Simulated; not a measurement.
# From r2SCAN to G0W0: H6PbCBr3N (Pm), part 2 of 3

Wanted: the gap of H6PbCBr3N (Pm) with a many-body correction, and the time that it takes.

r2SCAN, then G0W0 on it, plane waves, PAW. Known limits of the many-body steps: finite bands, screening cutoff and k mesh; no spin-orbit coupling in G0W0.

So far. Step 2 (The r2SCAN band structure): Over mesh and path the gap is 2.452 eV, from k = (-0.500, 0.500, 0.500) to k = (-0.500, 0.450, 0.500). The least direct gap found is 2.459 eV, at k = (-0.500, 0.500, 0.500). On the 4×4×4 mesh alone the same run gives 2.459 eV, so that mesh misses an edge of r2SCAN: 2.459 − 2.452 = +0.007 eV.

## 3. One-shot GW

G0W0 replaces the xc potential by a self-energy built once from the orbitals of the start. Levels are corrected in the window of bands that the input names, at points of the mesh.

This step: G0W0 on r2SCAN, plane waves, PAW.

Input file input.yaml:

```yaml
crystal:
  lattice:
    - [6.038531, 0.0, 0.0]
    - [0.0, 6.05968, 0.0]
    - [-0.007679, 0.0, 6.128174]
  atoms:
    - { symbol: H, position: [0.218258, 0.862101, 0.96819] }
    - { symbol: H, position: [0.177786, 0.0, 0.198636] }
    - { symbol: H, position: [0.825095, 0.851944, 0.061619] }
    - { symbol: H, position: [0.869341, 0.0, 0.811715] }
    - { symbol: H, position: [0.825095, 0.148056, 0.061619] }
    - { symbol: H, position: [0.218258, 0.137899, 0.96819] }
    - { symbol: Pb, position: [0.475266, 0.5, 0.477994] }
    - { symbol: C, position: [0.897311, 0.0, 0.98852] }
    - { symbol: Br, position: [0.430028, 0.5, 0.972748] }
    - { symbol: Br, position: [0.434852, 0.0, 0.512708] }
    - { symbol: Br, position: [0.966538, 0.5, 0.440736] }
    - { symbol: "N", position: [0.140606, 0.0, 0.032465] }
kpoints:
  mp_grid: { grid: [2, 2, 2] }
hamiltonian:
  xc: r2scan
scf:
  occupations: { method: fixed }
gw:
  n_empty_bands: 935
  ecut_chi: 150.0
  qp_bands: [v4, c4]
  qp_kpoints: band_edges
  screening: { model: contour_deformation }
```

The run is started by

```
> dft run input.yaml --threads 3 --pin off --max-ram 92160MiB --backend cuda --events-out ev --progress --plain --runs-dir out --devices 1 --max-vram 13GiB  # rebuilt from the run's record
```

Numbers of over 12 decimals in the logs are rounded to 6 here.

The program printed:

```text
GPUs: using 1 of 1 available (devices: 1).
[...]
GPU FFT provider: cuFFT
GPU libraries: cuBLAS 13.8.2, cuFFT 12.4.0, cuSOLVER 12.3.4
Crystal: 12 atoms, lattice volume = 224.239 Å³
Basis set: ecut = 500 eV, 5671 PW (Γ), exchange–correlation on 180×180×180 points (64 copies of the dense FFT grid, shifted against one another)
Bands: 37, of which v1, the nominal top of the filled ones, is band 25 counted from 1 (24 counted from 0)
Symmetry: 2 space group operations
[...]
k-points: 8
[...]
GPU buffer pool allocated for 91125 grid points (all kernels)
[...]
SCF iter   1: F=—  HF=-21038.150915 eV  |F-HF|=—  |Δ(HF+E_count)|=         —  Δρ=5.47e-3  dr2=1.01e-1  dr2_τ=4.48e-1  ethr=1.77e-3  ⟨swp⟩=5.1  Hψ=1204  notcnv=0  defer=73
[...]
SCF iter   8: F=-21037.951761 eV  HF=-21037.951761 eV  |F-HF|=9.92e-9  |Δ(HF+E_count)|=   9.77e-8  Δρ=1.34e-6  dr2=6.00e-9  dr2_τ=2.17e-10  ethr=2.00e-10  ⟨swp⟩=13.4  Hψ=1949  notcnv=0
SCF 1 converged in 8 iterations: F = -21037.951761 eV  dr2 = 6.00e-9
[...]
NSCF: frozen V_eff on 8 k-points
the band table was solved once the SCF had ended and its energy, with any forces and stress, was formed, with the checks that follow a solve (1330 applications of the Hamiltonian). They found nothing against the state; the energy, forces and stress were not computed again (output.eigenvalues in the input reference)
[...]
G₀W₀ screening: q 1/8
[... further progress lines ...]
[...]
SCF converged after 8 iterations
Free energy (F): -21037.951761 eV
[...]
Internal energy: -21037.951761 eV  (E = F + TS)
E sigma→0 (E₀):  -21037.951761 eV
Fermi energy:    1.317335 eV
[...]
--- Band table (eV; the first three rows and the last of 8) ---
  k-point 0: bands = [... 21 lower, -0.2226, -0.1160, 0.1933, 0.2134, 5.8321, 6.9206, 7.0236, 7.5237, ... 8 higher]
  k-point 1: bands = [... 21 lower, -0.1103, -0.0638, 0.1830, 0.2599, 4.4703, 6.8545, 7.0180, 7.2330, ... 8 higher]
  k-point 2: bands = [... 21 lower, -0.0996, -0.0113, 0.1777, 0.2646, 4.5566, 6.6283, 7.1906, 7.2544, ... 8 higher]
  k-point 7: bands = [... 21 lower, -0.0217, 0.4163, 0.4179, 1.3173, 3.7369, 3.7567, 3.9744, 7.0654, ... 8 higher]
--- G₀W₀: contour deformation, 6 samples at zero and on the imaginary axis and 1 off it, 8 q-points, 935 empty bands' worth ---
  eigenvalues of the whole cell's RPA ε∞ on this k-mesh (on a slab, of 1 + 4πα/V) = 4.9657, 5.2569, 5.8895; static W/v taken at q = 0 is 0.186215
  gw.qp_kpoints: band_edges: 8 of 8 stored k-points solved, in 1 pass; an edge of the gap read off the rows below is read off those points alone
    ik  band        ε_KS         Σx   Σc(E_QP)       V_xc       Z   E_QP_lin       E_QP  E_QP is
     0    22     -0.2226   -19.0598     2.5611   -15.4921  0.7448    -1.2593    -1.2291  root
     0    23     -0.1160   -19.1095     2.5079   -15.6245  0.7445    -1.1215    -1.0932  root
     0    24      0.1933   -19.0750     2.5536   -15.5395  0.7405    -0.8187    -0.7886  root
     0    25      0.2134   -19.0781     2.5482   -15.5554  0.7400    -0.7909    -0.7611  root
     0    26      5.8321    -4.0799    -3.4319    -7.7703  0.8131     6.0918     6.0906  root
     0    27      6.9206    -8.3073    -4.0264   -12.6531  0.7607     7.2434     7.2400  root
     0    28      7.0236    -7.8590    -4.0077   -12.1899  0.7655     7.3510     7.3468  root
     0    29      7.5237    -4.0557    -3.5142    -7.8044  0.8004     7.7595     7.7583  root
     1    22     -0.1103   -18.7879     2.4662   -15.3490  0.7414    -1.1133    -1.0830  root
     1    23     -0.0638   -19.2756     2.5237   -15.7634  0.7455    -1.0811    -1.0524  root
     1    24      0.1830   -19.0299     2.5504   -15.4981  0.7405    -0.8285    -0.7984  root
     1    25      0.2599   -19.4271     2.0580   -16.4788  0.7531    -0.6518    -0.6304  root
     1    26      4.4703    -8.5449    -3.6742   -12.5557  0.7773     4.8094     4.8069  root
     1    27      6.8545    -8.9045    -4.0285   -13.2855  0.7521     7.2085     7.2069  root
     1    28      7.0180    -5.8509    -3.7209    -9.8850  0.7868     7.3337     7.3311  root
     1    29      7.2330    -4.9759    -3.6695    -9.0590  0.8023     7.6502     7.6467  root
     2    22     -0.0996   -19.3044     2.5309   -15.7788  0.7465    -1.1230    -1.0943  root
     2    23     -0.0113   -18.6643     2.5548   -15.1086  0.7407    -1.0443    -1.0122  root
     2    24      0.1777   -19.2407     2.4075   -15.8823  0.7436    -0.8005    -0.7732  root
     2    25      0.2646   -19.5066     2.0764   -16.5451  0.7517    -0.6419    -0.6205  root
     2    26      4.5566    -8.5802    -3.7021   -12.6332  0.7771     4.9102     4.9074  root
     2    27      6.6283    -8.5151    -3.9420   -12.7848  0.7632     6.9588     6.9559  root
     2    28      7.1906    -8.3839    -4.0163   -12.7354  0.7556     7.5299     7.5258  root
     2    29      7.2544    -4.8518    -3.6456    -8.9069  0.8036     7.6673     7.6639  root
     3    22     -0.1124   -18.6119     2.5196   -15.0909  0.7421    -1.1456    -1.1138  root
     3    23     -0.0128   -18.5927     2.5191   -15.0814  0.7404    -1.0369    -1.0050  root
     3    24      0.0453   -19.2733     2.4783   -15.8062  0.7472    -0.9718    -0.9435  root
     3    25      0.6933   -19.5452     1.6035   -17.1125  0.7628    -0.1523    -0.1358  root
     3    26      4.1346    -8.1628    -3.5875   -12.0574  0.7821     4.4437     4.4417  root
     3    27      4.1843    -8.1187    -3.6039   -12.0398  0.7824     4.5036     4.5015  root
     3    28      6.9061    -8.8985    -3.9588   -13.1941  0.7565     7.2472     7.2429  root
     3    29      7.4654    -4.7576    -3.8217    -9.1092  0.8028     8.0011     7.9954  root
     4    22     -0.1775   -19.3349     2.5120   -15.8333  0.7469    -1.1954    -1.1671  root
     4    23      0.0471   -18.7983     2.6147   -15.1688  0.7383    -1.0018    -0.9678  root
     4    24      0.0792   -18.8234     2.5945   -15.2256  0.7386    -0.9570    -0.9241  root
     4    25      0.5675   -19.6790     1.9107   -16.9164  0.7537    -0.3039    -0.2845  root
     4    26      4.6057    -8.5713    -3.6808   -12.6023  0.7787     4.9586     4.9559  root
     4    27      6.0819    -4.9002    -3.6486    -8.9535  0.8072     6.4897     6.4866  root
     4    28      6.7352    -8.3856    -3.9629   -12.6908  0.7629     7.0815     7.0776  root
     4    29      6.8168    -9.0407    -4.0583   -13.4645  0.7526     7.1859     7.1823  root
[...]
6    26      4.1420    -8.0532    -3.6135   -11.9860  0.7833     4.4635     4.4614  root
     6    27      4.2724    -8.1272    -3.6044   -12.0522  0.7834     4.5951     4.5930  root
     6    28      6.4812    -8.9411    -3.9296   -13.2191  0.7588     6.8314     6.8296  root
     6    29      7.1953    -5.6546    -3.8501   -10.0591  0.8006     7.7560     7.7496  root
     7    22     -0.0217   -19.4000     2.4641   -15.9523  0.7489    -1.0324    -1.0053  root
     7    23      0.4163   -19.4580     2.4891   -15.9890  0.7450    -0.5917    -0.5636  root
     7    24      0.4179   -19.4598     2.4869   -15.9973  0.7448    -0.5856    -0.5577  root
     7    25      1.3173   -19.5351     1.3329   -17.3990  0.7679     0.4997     0.5142  root
     7    26      3.7369    -7.5029    -3.5443   -11.3304  0.7876     4.0217     4.0201  root
     7    27      3.7567    -7.4702    -3.5517   -11.3121  0.7883     4.0486     4.0469  root
     7    28      3.9744    -7.6829    -3.5428   -11.5160  0.7880     4.2664     4.2648  root
     7    29      7.0654    -4.0096    -3.6192    -8.0346  0.8084     7.4744     7.4712  root
```

It took 32 s on 1 × NVIDIA H100 80GB HBM3 (shared by 6 runs) with 3 threads of AMD EPYC 7R13 (Zen 3), shared host; peak memory 3.1 GiB.

Numbers from this step:

```
bands summed                                    : 960
RPA ε∞ on this mesh (eigenvalues)               : 4.966, 5.257, 5.889
plane waves in the screening matrix             : 933
q-points in the mesh                            : 8
G0W0 gap over the corrected points              : 3.506 eV
k of the valence top                            : -0.5, -0.5, -0.5
k of the conduction bottom                      : -0.5, -0.5, -0.5
starting gap on the mesh                        : 2.420 eV
Z at the valence top                            : 0.7679
Z at the conduction bottom                      : 0.7876
least direct G0W0 gap over the corrected points : 3.506 eV
```

Over all 8 irreducible mesh points the G0W0 gap is 3.506 eV, direct, at k = (-0.500, -0.500, -0.500). The r2SCAN gap of this run on the mesh is 2.420 eV. The two states that bound the G0W0 gap lie that far apart at the start, so the correction of the gap is 3.506 − 2.420 = +1.086 eV. The start of this run differs from the step before in mesh (4×4×4 and 2×2×2).

Labels follow the order of the start: v1 is the top filled band, c1 the lowest empty one; levels that stay degenerate share a row, the window can cut a multiplet, doubted levels are not marked in this list, bands outside the window were not corrected, and the list may be a part of the corrected levels. The levels before and after the correction (eV, zero at the valence-band top of each column):

```csv
,conduction bottom,valence top
Kohn-Sham,2.42,0.00
G0W0,3.51,0.00
```

```
                         level  occupation  energy (eV)
Kohn-Sham  (-0.5 -0.5 -0.5) v4           2       -1.339
Kohn-Sham  (-0.5 -0.5 -0.5) v3           2       -0.901
Kohn-Sham  (-0.5 -0.5 -0.5) v2           2       -0.899
Kohn-Sham  (-0.5 -0.5 -0.5) v1           2        0.000
Kohn-Sham  (-0.5 -0.5 -0.5) c1           0        2.420
Kohn-Sham  (-0.5 -0.5 -0.5) c2           0        2.439
Kohn-Sham  (-0.5 -0.5 -0.5) c3           0        2.657
Kohn-Sham  (-0.5 -0.5 -0.5) c4           0        5.748
     G0W0  (-0.5 -0.5 -0.5) v4           2       -1.520
     G0W0  (-0.5 -0.5 -0.5) v3           2       -1.078
     G0W0  (-0.5 -0.5 -0.5) v2           2       -1.072
     G0W0  (-0.5 -0.5 -0.5) v1           2        0.000
     G0W0  (-0.5 -0.5 -0.5) c1           0        3.506
     G0W0  (-0.5 -0.5 -0.5) c2           0        3.533
     G0W0  (-0.5 -0.5 -0.5) c3           0        3.751
     G0W0  (-0.5 -0.5 -0.5) c4           0        6.957
```

The parts of the quasiparticle energy for the two states that bound the G0W0 gap, in eV on the run's own scale (QP = start + Σx + Σc − Vxc, with Σc at the quasiparticle energy):

```csv
edge,k,band,start,Σx,Σc,Vxc,Z,QP
valence top,"(-0.500, -0.500, -0.500)",25,1.317,−19.535,1.333,−17.399,0.768,0.514
conduction bottom,"(-0.500, -0.500, -0.500)",26,3.737,−7.503,−3.544,−11.330,0.788,4.020
```

(Part 2 of 3 ends here.)

[Paths, hosts, dates, memory and timing lines, banners, echoed tables and standing remarks are left out of the program output.]

[Logs are printed without paths, hosts, clocks, repeated set-up lines and the standing remarks that a program may print on its own settings, such as how far it seeks lower states.]

[Runs of the session that timed out or met a known fault of the program may be left out.]

[Cells called generated may have been cut or substituted from an entry of the Crystallography Open Database or the Materials Project.]

[Hosts, paths, dates, database ids (printed as entryN), source tags and the programs' standing remarks are cut or masked in the printed files.]

[Where an RPA ε∞ is given, it is that of the G0W0 mesh and is not shown converged in it. Names of k-points follow the symmetry that the program found, which can be lower than the space group named. Band edges on a path are those of the sampled points; other points can move an edge, and change direct to indirect where valleys lie close.]

[Hybrid gaps are those of their k-mesh and are not shown converged in it.]
